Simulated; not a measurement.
**SrO (Fm-3m): F_O, q = −1**

Aim: the structure, spin and electronic states of F_O in SrO (Fm-3m) with charge −1. The model is a cell of 54 host atoms with 1 O taken out and 1 F put in.

Calculated with an electronic-structure code; plane-wave PAW DFT, r2SCAN; relaxation and single points of a defect supercell at fixed charge in a uniform background.

### 1. The structure

The cell holds 54 atoms: 27 Sr, 26 O and 1 F. Its edges and angles: a = 10.947 Å, b = 10.947 Å, c = 10.947 Å, α = 60.0°, β = 60.0°, γ = 60.0°. It derives from SrO (space group Fm-3m). Nearest the centre at fractional (0.667, 0.667, 0.333): F52 at 0.00 Å, Sr27 at 2.58 Å, Sr33 at 2.58 Å, Sr31 at 2.58 Å, Sr43 at 2.58 Å, Sr45 at 2.58 Å, Sr49 at 2.58 Å, O46 at 3.65 Å. The cell carries charge −1.

Screening for the image-charge correction: ε∞ = 3.86, ε0 = 21.43, computed on the host (DFPT, PBEsol, on the r2SCAN cell), and a cell off the functional's own equilibrium shifts the ionic part.

The cell's shortest repeat is 10.9 Å.

The total moment is held at 2 μB.

### 2. Geometry, r2SCAN

Each atom starts 0.05 Å or so off its site in a random direction: a symmetric start keeps its symmetry, and would miss off-centre moves and Jahn–Teller distortions. Forces are taken at one point at (¼, ¼, ¼). The cell holds 1 electron more than the neutral one, with a uniform background that keeps it neutral on the whole. The moment is locked at 2 μB to get this spin state; other moments, where tried, are runs of their own.

qm1_M2.relax/input.yaml reads:

```yaml
crystal:
  lattice:
    - [0.0, 7.74040792, 7.74040792]
    - [7.74040792, 0.0, 7.74040792]
    - [7.74040792, 7.74040792, 0.0]
  atoms:
    - { symbol: Sr, position: [0.16666667, 0.16666667, 0.16666667] }
    - { symbol: O, position: [0.0, 0.0, 0.0] }
    - { symbol: Sr, position: [0.16666667, 0.16666667, 0.5] }
    - { symbol: O, position: [0.0, 0.0, 0.33333333] }
    - { symbol: Sr, position: [0.16666667, 0.16666667, 0.83333333] }
    - { symbol: O, position: [0.0, 0.0, 0.66666667] }
    - { symbol: Sr, position: [0.16666667, 0.5, 0.16666667] }
    - { symbol: O, position: [0.0, 0.33333333, 0.0] }
    - { symbol: Sr, position: [0.16666667, 0.5, 0.5] }
    - { symbol: O, position: [0.0, 0.33333333, 0.33333333] }
    - { symbol: Sr, position: [0.16666667, 0.5, 0.83333333] }
    - { symbol: O, position: [0.0, 0.33333333, 0.66666667] }
    - { symbol: Sr, position: [0.16666667, 0.83333333, 0.16666667] }
    - { symbol: O, position: [0.0, 0.66666667, 0.0] }
    - { symbol: Sr, position: [0.16666667, 0.83333333, 0.5] }
    - { symbol: O, position: [0.0, 0.66666667, 0.33333333] }
    - { symbol: Sr, position: [0.16666667, 0.83333333, 0.83333333] }
    - { symbol: O, position: [0.0, 0.66666667, 0.66666667] }
    - { symbol: Sr, position: [0.5, 0.16666667, 0.16666667] }
    - { symbol: O, position: [0.33333333, 0.0, 0.0] }
    - { symbol: Sr, position: [0.5, 0.16666667, 0.5] }
    - { symbol: O, position: [0.33333333, 0.0, 0.33333333] }
    - { symbol: Sr, position: [0.5, 0.16666667, 0.83333333] }
    - { symbol: O, position: [0.33333333, 0.0, 0.66666667] }
    - { symbol: Sr, position: [0.5, 0.5, 0.16666667] }
    - { symbol: O, position: [0.33333333, 0.33333333, 0.0] }
    - { symbol: Sr, position: [0.5, 0.5, 0.5] }
    - { symbol: O, position: [0.33333333, 0.33333333, 0.33333333] }
    - { symbol: Sr, position: [0.5, 0.5, 0.83333333] }
    - { symbol: O, position: [0.33333333, 0.33333333, 0.66666667] }
    - { symbol: Sr, position: [0.5, 0.83333333, 0.16666667] }
    - { symbol: O, position: [0.33333333, 0.66666667, 0.0] }
    - { symbol: Sr, position: [0.5, 0.83333333, 0.5] }
    - { symbol: O, position: [0.33333333, 0.66666667, 0.33333333] }
    - { symbol: Sr, position: [0.5, 0.83333333, 0.83333333] }
    - { symbol: O, position: [0.33333333, 0.66666667, 0.66666667] }
    - { symbol: Sr, position: [0.83333333, 0.16666667, 0.16666667] }
    - { symbol: O, position: [0.66666667, 0.0, 0.0] }
    - { symbol: Sr, position: [0.83333333, 0.16666667, 0.5] }
    - { symbol: O, position: [0.66666667, 0.0, 0.33333333] }
    - { symbol: Sr, position: [0.83333333, 0.16666667, 0.83333333] }
    - { symbol: O, position: [0.66666667, 0.0, 0.66666667] }
    - { symbol: Sr, position: [0.83333333, 0.5, 0.16666667] }
    - { symbol: O, position: [0.66666667, 0.33333333, 0.0] }
    - { symbol: Sr, position: [0.83333333, 0.5, 0.5] }
    - { symbol: O, position: [0.66666667, 0.33333333, 0.33333333] }
    - { symbol: Sr, position: [0.83333333, 0.5, 0.83333333] }
    - { symbol: O, position: [0.66666667, 0.33333333, 0.66666667] }
    - { symbol: Sr, position: [0.83333333, 0.83333333, 0.16666667] }
    - { symbol: O, position: [0.66666667, 0.66666667, 0.0] }
    - { symbol: Sr, position: [0.83333333, 0.83333333, 0.5] }
    - { symbol: F, position: [0.66666667, 0.66666667, 0.33333333] }
    - { symbol: Sr, position: [0.83333333, 0.83333333, 0.83333333] }
    - { symbol: O, position: [0.66666667, 0.66666667, 0.66666667] }
  host:
    repeats: [3, 3, 3]
    atoms:
      - { symbol: Sr, position: [0.5, 0.5, 0.5] }
      - { symbol: O, position: [0.0, 0.0, 0.0] }
total_charge: -1
basis:
  ecutwfc: 500
  xc_grid: 2
hamiltonian:
  xc: r2scan
  pseudopotentials: { kind: paw, paw: { folder: soft_1 } }
kpoints:
  mp_grid: { grid: [1, 1, 1], shift: [0.25, 0.25, 0.25] }
magnetization:
  spin_polarized: true
  initial_magnetization: 2
  spin_locking: { lock_magnetization: hard }
scf:
  occupations: { method: fixed }
  max_iter: 60
output:
  forces: true
  charged_corrections:
    epsilon: 3.86
    static_epsilon: 21.43
    defect_position: [0.666667, 0.666667, 0.333333]
relax:
  f_tol: 0.02
  max_steps: 80
  random_displacement: { amplitude: 0.05, seed: 6931 }
checkpoint:
  write: "../qm1_M2.relax.run"
  compress: false
  write_wavefunctions: true
  write_every: 100000
```

Command:

```console
$ dft run input.yaml --threads 4 --pin off --max-ram 15073MiB --backend cpu --events-out ev --progress --plain --runs-dir out
```

Numbers of over 12 decimals in the logs are rounded to 6 here.

Output:

```text
[... repeated set-up lines and file paths are left out, and long positions are rounded to six places ...]
Warning: This run holds its total moment fixed (magnetization.spin_locking.lock_magnetization: hard) and mixes its density by anderson or broyden (scf.mixing.algorithm, typed or taken by auto). [...]
Engine: dft, aarch64-unknown-linux-gnu
Pseudopotentials: kind: paw
Pseudopotential: Sr, paw, valence charge 10, recommended cutoff 500 eV (meta_gga), soft_1/Sr.paw
Pseudopotential: O, paw, valence charge 6, recommended cutoff 500 eV (meta_gga), soft_1/O.paw
Pseudopotential: F, paw, valence charge 7, recommended cutoff 500 eV (meta_gga), soft_1/F.paw
Functional definition: r2SCAN
  parameter k0 = 0.174
  parameter k1 = 0.065
  parameter a1 = 4.9479
  exchange = r2scan_x(k0 = k0, k1 = k1, a1 = a1)
  correlation = r2scan_c
Crystal: 54 atoms, lattice volume = 927.516 Å³
Basis set: ecut = 500 eV, 23505 PW (Γ), exchange–correlation on 160×160×160 points (8 copies of the dense FFT grid, shifted against one another)
Bands: 272, of which v1, the nominal top of the filled ones, is band 217 counted from 1 (216 counted from 0)
Symmetry: 1 space group operations
k-points: 1
Non-local potential: Sr, projectors of the file, l = 0: 3, l = 1: 2, l = 2: 2
Non-local potential: O, projectors of the file, l = 0: 2, l = 1: 2, l = 2: 1
Non-local potential: F, projectors of the file, l = 0: 2, l = 1: 2, l = 2: 1
PAW form: soft (Blöchl's): semilocal exchange-correlation on the pseudo side does not see the compensation charge
PAW frozen core: Sr, regenerated for the run's functional (the file was generated under x = pbe(κ = 0.804, μ = 0.219515), c = pbe(β = 0.066725))
PAW frozen core: O, regenerated for the run's functional (the file was generated under x = pbe(κ = 0.804, μ = 0.219515), c = pbe(β = 0.066725))
PAW frozen core: F, regenerated for the run's functional (the file was generated under x = pbe(κ = 0.804, μ = 0.219515), c = pbe(β = 0.066725))
PAW one-centre angular grid: Sr, 302 points (default); XC on 160 Gauss nodes
PAW one-centre angular grid: O, 302 points (default); XC on 160 Gauss nodes
PAW one-centre angular grid: F, 302 points (default); XC on 160 Gauss nodes
Initial density: superposition of atomic densities (chi_scale 0.1, normalization cell, long waves kept (reshape's long-wave potential 0.23 eV rms))
Starting moments: Σ|m| = 2 μB on 54 of 54 sites
Initial wavefunctions: pseudopotential atomic-orbital guess
Functional: x = r2scan, c = r2scan; τ floored in thin density (d = 2e-4 eV/Å³)
SCF iter   1: F=—  HF=-111672.937337 eV  |F-HF|=—  |Δ(HF+E_count)|=         —  Δρ=6.25e-2 (↑5.98e-2 ↓6.25e-2)  dr2=1.59e2  dr2_τ=1.10e0  dr2_m=7.26e-2  M=2.000 μB ∫|m|=2.005 μB  β_m=1.20  ethr=3.10e-3  ⟨swp⟩=14.0  Hψ=3012  notcnv=0  defer=95
preconditioner: auto → Resta (q_TF=auto, 2.404 Å⁻¹)  ε∞=3.2  [insulator: Δε(μ)=0.037 eV  Ē_g=15.966 eV  n_scr=228 (ndim 8)  ℏωp=23.8 eV  f_vac=0.000  ε∞_Penn≈3.2]
spin=Collinear: Resta preconditioning applied to the charge; magnetization (m = ρ↑ − ρ↓) channel mixes plain (no charge-response kernel on spin).
SCF iter   2: F=—  HF=-111657.176383 eV  |F-HF|=—  |Δ(HF+E_count)|=    1.58e1  Δρ=1.98e-2 (↑1.78e-2 ↓1.98e-2)  dr2=1.20e1  dr2_τ=5.15e-1  dr2_m=8.85e-2  M=2.000 μB ∫|m|=2.059 μB  β_m=1.20  ethr=3.10e-3  ⟨swp⟩=5.0  Hψ=1336  notcnv=0  defer=102  κ⁻¹=1.0e0(r=1)
SCF iter   3: F=—  HF=-111657.015500 eV  |F-HF|=—  |Δ(HF+E_count)|=   1.61e-1  Δρ=1.20e-2 (↑1.20e-2 ↓1.17e-2)  dr2=5.97e0  dr2_τ=5.00e-2  dr2_m=4.32e-3  M=2.000 μB ∫|m|=2.164 μB  β_m=1.20  ethr=2.75e-3  ⟨swp⟩=3.0  Hψ=978  notcnv=0  defer=102  κ⁻¹=1.4e-2(r=2)
SCF iter   4: F=—  HF=-111658.049679 eV  |F-HF|=—  |Δ(HF+E_count)|=    1.03e0  Δρ=5.79e-3 (↑5.79e-3 ↓5.56e-3)  dr2=1.58e0  dr2_τ=1.17e-2  dr2_m=6.89e-3  M=2.000 μB ∫|m|=2.266 μB  β_m=1.20  ethr=1.38e-3  ⟨swp⟩=4.0  Hψ=996  notcnv=0  defer=104  κ⁻¹=3.3e-3(r=3)
SCF iter   5: F=—  HF=-111658.323790 eV  |F-HF|=—  |Δ(HF+E_count)|=   2.74e-1  Δρ=2.77e-3 (↑2.43e-3 ↓2.77e-3)  dr2=2.44e-1  dr2_τ=3.13e-3  dr2_m=4.10e-3  M=2.000 μB ∫|m|=2.307 μB  β_m=1.20  ethr=3.65e-4  ⟨swp⟩=4.5  Hψ=826  notcnv=0  defer=105  κ⁻¹=1.2e-3(r=4)
SCF iter   6: F=—  HF=-111658.354991 eV  |F-HF|=—  |Δ(HF+E_count)|=   3.12e-2  Δρ=1.47e-3 (↑1.45e-3 ↓1.47e-3)  dr2=7.05e-2  dr2_τ=9.51e-4  dr2_m=3.91e-4  M=2.000 μB ∫|m|=2.306 μB  β_m=1.20  ethr=5.61e-5  ⟨swp⟩=3.5  Hψ=800  notcnv=0  defer=106  κ⁻¹=2.0e-4(r=5)
SCF iter   7: F=—  HF=-111658.370074 eV  |F-HF|=—  |Δ(HF+E_count)|=   1.51e-2  Δρ=6.77e-4 (↑6.77e-4 ↓6.20e-4)  dr2=1.14e-2  dr2_τ=2.13e-4  dr2_m=1.48e-4  M=2.000 μB ∫|m|=2.301 μB  β_m=1.20  ethr=1.62e-5  ⟨swp⟩=5.0  Hψ=741  notcnv=0  defer=106  κ⁻¹=6.1e-5(r=6)
SCF iter   8: F=—  HF=-111658.374681 eV  |F-HF|=—  |Δ(HF+E_count)|=   4.61e-3  Δρ=2.95e-4 (↑2.87e-4 ↓2.95e-4)  dr2=2.69e-3  dr2_τ=4.19e-5  dr2_m=6.92e-6  M=2.000 μB ∫|m|=2.298 μB  β_m=1.20  ethr=2.62e-6  ⟨swp⟩=3.5  Hψ=734  notcnv=0  defer=106  κ⁻¹=5.1e-6(r=7)
SCF iter   9: F=—  HF=-111658.377624 eV  |F-HF|=—  |Δ(HF+E_count)|=   2.94e-3  Δρ=9.99e-5 (↑9.94e-5 ↓9.99e-5)  dr2=2.48e-4  dr2_τ=6.06e-6  dr2_m=4.10e-6  M=2.000 μB ∫|m|=2.293 μB  β_m=1.20  ethr=6.19e-7  ⟨swp⟩=2.5  Hψ=984  notcnv=0  defer=106  κ⁻¹=6.7e-7(r=8)
SCF iter  10: F=—  HF=-111658.377723 eV  |F-HF|=—  |Δ(HF+E_count)|=   9.97e-5  Δρ=5.33e-5 (↑4.88e-5 ↓5.33e-5)  dr2=5.80e-5  dr2_τ=1.35e-6  dr2_m=8.86e-7  M=2.000 μB ∫|m|=2.291 μB  β_m=1.20  ethr=5.73e-8  ⟨swp⟩=2.5  Hψ=773  notcnv=0  defer=106  κ⁻¹=1.0e-5(r=8)
SCF iter  11: F=—  HF=-111658.377756 eV  |F-HF|=—  |Δ(HF+E_count)|=   3.24e-5  Δρ=2.76e-5 (↑2.76e-5 ↓2.67e-5)  dr2=1.58e-5  dr2_τ=3.69e-7  dr2_m=1.89e-7  M=2.000 μB ∫|m|=2.290 μB  β_m=1.20  ethr=1.34e-8  ⟨swp⟩=2.0  Hψ=808  notcnv=0  defer=106  κ⁻¹=2.6e-6(r=8)
SCF iter  12: F=-111658.377765 eV  HF=-111658.377765 eV  |F-HF|=6.96e-7  |Δ(HF+E_count)|=   8.75e-6  Δρ=1.54e-5 (↑1.54e-5 ↓1.47e-5)  dr2=7.45e-6  dr2_τ=1.02e-7  dr2_m=2.95e-8  M=2.000 μB ∫|m|=2.289 μB  ethr=2.30e-9  ⟨swp⟩=5.0  Hψ=1439  notcnv=0
SCF 1 converged in 12 iterations: F = -111658.377765 eV  dr2 = 7.45e-6
  greatest PAW one-centre occupation: 0.989 electrons in one spin orbital (limit 2), on the Sr atom at site 20 (counted from 0), in its partial waves of l = 0
relax step   1: F+E_penalty+E_count = -111658.37776532 eV  Δ(F+E_penalty+E_count) = +0.000e0 eV  max|allowed force component| = 1.060e0 eV/Å  Δτ_max = 0.0000 Å  (12 SCF iters, dr2 threshold 1.00e-5 eV, accepted)
[... the SCF cycles and remarks between the steps are left out from here to the last step ...]
[...]
SCF iter   4: F=—  HF=-111659.014313 eV  |F-HF|=—  |Δ(HF+E_count)|=   2.74e-5  Δρ=3.10e-5 (↑3.05e-5 ↓3.10e-5)  dr2=2.90e-5  dr2_τ=5.23e-7  dr2_m=3.29e-8  M=2.000 μB ∫|m|=2.297 μB  β_m=1.20  ethr=6.63e-8  ⟨swp⟩=2.5  Hψ=774  notcnv=0  defer=102  κ⁻¹=1.6e-3(r=3)
SCF iter   5: F=—  HF=-111659.016085 eV  |F-HF|=—  |Δ(HF+E_count)|=   1.77e-3  Δρ=1.58e-5 (↑1.56e-5 ↓1.58e-5)  dr2=8.89e-6  dr2_τ=9.90e-8  dr2_m=6.90e-9  M=2.000 μB ∫|m|=2.297 μB  β_m=1.20  ethr=6.69e-9  ⟨swp⟩=3.0  Hψ=829  notcnv=0  defer=95  κ⁻¹=2.6e-4(r=4)
SCF iter   6: F=—  HF=-111659.016085 eV  |F-HF|=—  |Δ(HF+E_count)|=   1.12e-8  Δρ=4.35e-6 (↑4.15e-6 ↓4.35e-6)  dr2=7.00e-7  dr2_τ=1.26e-8  dr2_m=1.48e-8  M=2.000 μB ∫|m|=2.297 μB  β_m=1.20  ethr=2.05e-9  ⟨swp⟩=2.5  Hψ=746  notcnv=0  defer=95  κ⁻¹=4.2e-5(r=5)
SCF iter   7: F=—  HF=-111659.016085 eV  |F-HF|=—  |Δ(HF+E_count)|=   4.82e-8  Δρ=2.91e-6 (↑2.91e-6 ↓2.84e-6)  dr2=1.51e-7  dr2_τ=4.12e-9  dr2_m=2.44e-9  M=2.000 μB ∫|m|=2.297 μB  β_m=1.20  ethr=1.61e-10  ⟨swp⟩=3.5  Hψ=963  notcnv=0  defer=95  κ⁻¹=8.7e-6(r=6)
SCF iter   8: F=—  HF=-111659.016085 eV  |F-HF|=—  |Δ(HF+E_count)|=   6.13e-8  Δρ=1.81e-6 (↑1.77e-6 ↓1.81e-6)  dr2=5.27e-8  dr2_τ=1.40e-9  dr2_m=7.00e-10  M=2.000 μB ∫|m|=2.297 μB  β_m=1.20  ethr=2.30e-11  ⟨swp⟩=4.5  Hψ=1501  notcnv=0  κ⁻¹=2.9e-6(r=7)
SCF iter   9: F=-111659.016085 eV  HF=-111659.016085 eV  |F-HF|=5.47e-9  |Δ(HF+E_count)|=   1.50e-8  Δρ=8.26e-7 (↑7.98e-7 ↓8.26e-7)  dr2=1.56e-8  dr2_τ=3.01e-10  dr2_m=1.50e-10  M=2.000 μB ∫|m|=2.297 μB  ethr=1.21e-11  ⟨swp⟩=3.5  Hψ=1354  notcnv=0
SCF 5 converged in 9 iterations: F = -111659.016085 eV  dr2 = 1.56e-8
relax step   5: F+E_penalty+E_count = -111659.01608463 eV  Δ(F+E_penalty+E_count) = -2.848e-3 eV  max|allowed force component| = 1.135e-2 eV/Å  Δτ_max = 0.0071 Å  (9 SCF iters, accepted)
NSCF: frozen V_eff on 1 k-points
the band table was solved once a step of the walk had ended and its energy, with any forces and stress, was formed, with the checks that follow a solve (2842 applications of the Hamiltonian). They found nothing against the state; [...]
iter 1 solved again at ethr=3.61e-12 eV; its pass at ethr=3.10e-3 eV (dr2=1.57e-8 eV) is discarded
SCF iter   1: F=—  HF=-111659.016085 eV  |F-HF|=—  |Δ(HF+E_count)|=         —  Δρ=8.25e-7 (↑7.96e-7 ↓8.25e-7)  dr2=1.56e-8  dr2_τ=2.99e-10  dr2_m=1.49e-10  M=2.000 μB ∫|m|=2.297 μB  β_m=1.20  ethr=3.61e-12  ⟨swp⟩=2.0  Hψ=1697  notcnv=0
SCF iter   2: F=-111659.016085 eV  HF=-111659.016085 eV  |F-HF|=3.57e-9  |Δ(HF+E_count)|=   3.20e-9  Δρ=6.08e-7 (↑5.81e-7 ↓6.08e-7)  dr2=8.47e-9  dr2_τ=1.61e-10  dr2_m=1.67e-11  M=2.000 μB ∫|m|=2.297 μB  ethr=3.59e-12  ⟨swp⟩=2.0  Hψ=986  notcnv=0
SCF 6 converged in 2 iterations: F = -111659.016085 eV  dr2 = 8.47e-9
NSCF: frozen V_eff on 1 k-points
the band table was solved once a step of the walk had ended and its energy, with any forces and stress, was formed, with the checks that follow a solve (1942 applications of the Hamiltonian). They found nothing against the state; [...]
SCF converged after 2 iterations
Stability not checked: this state was not tested for a lower state beside it, because the mixer in use, unlike msr1, does not test its closes by its own steps (another_mixer; see scf.mixing.algorithm and scf.lower_state_search)
Magnetization: 2.0000 μB (218.0000 up, 216.0000 down)
Absolute magnetization: 2.2839 μB (∫|ρ↑−ρ↓|, with the PAW one-centre terms)
Spin contamination: 0.0010 ħ² per cell (⟨S²⟩ above its minimum at these occupations)
Per-site moments (μB) at R_I (Å): [(0.020172, 1.062721), (-0.00265371, 1.024183), (0.020166, 1.062520), [... 51 left out ...]
Free energy (F): -111659.016085 eV
Harris-Foulkes:  -111659.016085 eV  (|F-HF|=3.57e-9)
Internal energy: -111659.016085 eV  (E = F + TS)
E sigma→0 (E₀):  -111659.016085 eV
Fermi energy:    11.696248 (↑ 11.696248, ↓ 7.440484) eV
--- Per-component energies (eV) ---
  E_band       = -1937.025739
  E_kinetic    = 11001.811601
  E_local      = -24187.854986  (includes V_loc(G=0)·N_el)
  E_nonlocal   = 7705.659839
  E_hartree    = 6496.193973
  E_xc         = -6442.562714
  E_vxc        = -7469.107379  (∫ρ·V_xc dr)
  E_paw        = -77703.048689  (= ΣΔE_a)
  E_vpaw       = -2408.689227  (= ΣTr[D̂ρ^β])
  E_aug_tail   = 0.007588  (compensation charges beyond the density's cutoff)
  E_vtau       = 428.758828  (kinetic-family band-sum trace: ∫τ·v_τ [+ j·A + Jᵃ·Aᵃ] dr)
  E_ewald      = -28524.417858
  E_core_change = -4.804838  (= ΣΔE_core)
  E_smearing   = -0.000000  (= −TS)
  E_closure    = 0.000000  (closes the sum)
  E_deformation_potential = -18.572347  (in the stress; not in F)
  Σ components = -111659.016085   (vs F -111659.016085, Δ=0.00e0)
--- Forces (eV/Å), atoms counted from 1 ---
  atom   1  Sr    -0.00055842     0.00040442    -0.00145506
  atom   2  O     -0.00450310     0.00039765     0.00002674
  [... 24 atoms left out ...]
  atom  27  Sr     0.00303365    -0.00074451     0.00004090
  [... 3 atoms left out ...]
  atom  31  Sr    -0.00052929    -0.00138448    -0.00116594
  [... 1 atom left out ...]
  atom  33  Sr     0.00249193    -0.00051336    -0.00327029
  [... 2 atoms left out ...]
  atom  36  O     -0.00875830     0.00097758     0.00480803
  [... 6 atoms left out ...]
  atom  43  Sr     0.00400497     0.00064786    -0.00261826
  [... 1 atom left out ...]
  atom  45  Sr     0.00225818    -0.00174658     0.00186408
  [... 2 atoms left out ...]
  atom  48  O     -0.00211045    -0.00129366     0.00246177
  atom  49  Sr     0.00198657     0.00330539     0.00070630
  [... 2 atoms left out ...]
  atom  52  F      0.00189420    -0.00318156     0.00006500
  [... 1 atom left out ...]
  atom  54  O     -0.00311934    -0.00135497    -0.00074266
  max |Σ_I F_I| component: 4.38e-3 eV/Å
--- Charged-cell corrections in eV (Makov–Payne, q = -1.000 e, ε = 21.430) ---
  F (periodic)     = -111659.016085  (uncorrected; the corrections below are reported, never added to it)
  E_corr1          = +0.099502  (monopole, q²α_M/2εL)
  F Makov-Payne    = -111658.916583  (F + E_corr1; no measured alignment; for a localised charge, not one spread in a band: unchecked)
  no potential alignment in this run, which stands beside a crystal: run the host's input off dft write-host-input, and read the two finished runs by dft place-levels (neither reads a slab, a wire or a sheet, whose cell leaves a vacuum)
--- Band table (eV) ---
  k-point 0 ↑: bands = ["-25.9553", "-25.9168", "-25.9142", "-25.9134", [... 264 left out ...] "15.4839", "15.4841", "15.8135", "15.8138"]
  k-point 0 ↓: bands = ["-25.9324", "-25.8941", "-25.8915", "-25.8907", [... 264 left out ...] "15.5461", "15.5463", "15.8825", "15.8960"]
--- Relaxed structure (5 steps of the walk, 4 accepted, 0 SCFs on fresh bases) ---
  F+E_penalty+E_count = -111659.01608463 eV   max|allowed force component| = 1.135e-2 eV/Å
  atoms:
    - { symbol: Sr, position: [0.166505, 0.165957, 0.167725] }
    - { symbol: O, position: [5.862475931959281e-5, -0.000505, -0.000185] }
    [... 24 atoms left out ...]
    - { symbol: Sr, position: [0.494174, 0.493520, 0.506412] }
    [... 3 atoms left out ...]
    - { symbol: Sr, position: [0.494184, 0.839492, 0.160438] }
    [... 1 atom left out ...]
    - { symbol: Sr, position: [0.493769, 0.839075, 0.505950] }
    [... 2 atoms left out ...]
    - { symbol: O, position: [0.336104, 0.666346, 0.664040] }
    [... 6 atoms left out ...]
    - { symbol: Sr, position: [0.840155, 0.493560, 0.160409] }
    [... 1 atom left out ...]
    - { symbol: Sr, position: [0.839685, 0.493076, 0.506011] }
    [... 2 atoms left out ...]
    - { symbol: O, position: [0.666880, 0.335658, 0.663907] }
    - { symbol: Sr, position: [0.839684, 0.839103, 0.159988] }
    [... 2 atoms left out ...]
    - { symbol: F, position: [0.667037, 0.666137, 0.333296] }
    [... 1 atom left out ...]
    - { symbol: O, position: [0.667302, 0.666717, 0.663072] }
```

It took 4.2 min on 4 threads of Arm Neoverse V2, shared host; peak memory 3.8 GiB; 17 min of CPU time.

The steps of the relaxation:

```csv
step,energy less that of the first step (eV),largest force component (eV/Å)
1,0.0000,1.0599
2,-0.3910,0.7608
3,-0.6355,0.0419
4,-0.6350,0.0585
5,-0.6383,0.0114
```

Relaxation step 4 was tried and not accepted.

The atoms that moved most (Å, from the sites as typed, ahead of the random displacement, the mean shift of all atoms taken out):

```csv
atom,dx,dy,dz,length
Sr49,-0.003,-0.004,0.095,0.095
Sr31,0.003,-0.095,0.003,0.095
Sr43,-0.095,0.003,0.004,0.095
Sr27,0.003,0.003,-0.094,0.095
Sr45,-0.003,0.094,-0.004,0.095
Sr33,0.094,-0.003,-0.003,0.094
O46,0.025,-0.006,0.023,0.035
O54,-0.024,-0.024,0.006,0.034
```

The largest force component ends at 0.0113 eV/Å, within the tolerance of 0.02 eV/Å. The energy fell by 0.64 eV, counted from the randomly displaced start.

Neighbours of F52 at the end:

```csv
atom,distance (Å)
Sr45,2.673
Sr43,2.674
Sr27,2.674
Sr33,2.675
Sr49,2.675
Sr31,2.676
O46,3.614
O54,3.615
O16,3.615
O50,3.616
O34,3.616
O10,3.617
O40,3.617
O48,3.618
O14,3.618
O38,3.621
```

(Continued in part 2 of 2.)

[Logs are printed without paths, hosts, clocks, repeated set-up lines and the standing remarks that a program may print on its own settings, such as how far it seeks lower states.]

[Hosts, paths, dates, database ids (printed as entryN), source tags and the programs' standing remarks are cut or masked in the printed files.]

[A defect's name tells the site on which it was built; relaxed atoms can leave that site.]

[For some hosts the program warned that the k-mesh of the response run may be too coarse for force constants and the static dielectric constant; such warnings are not shown here.]
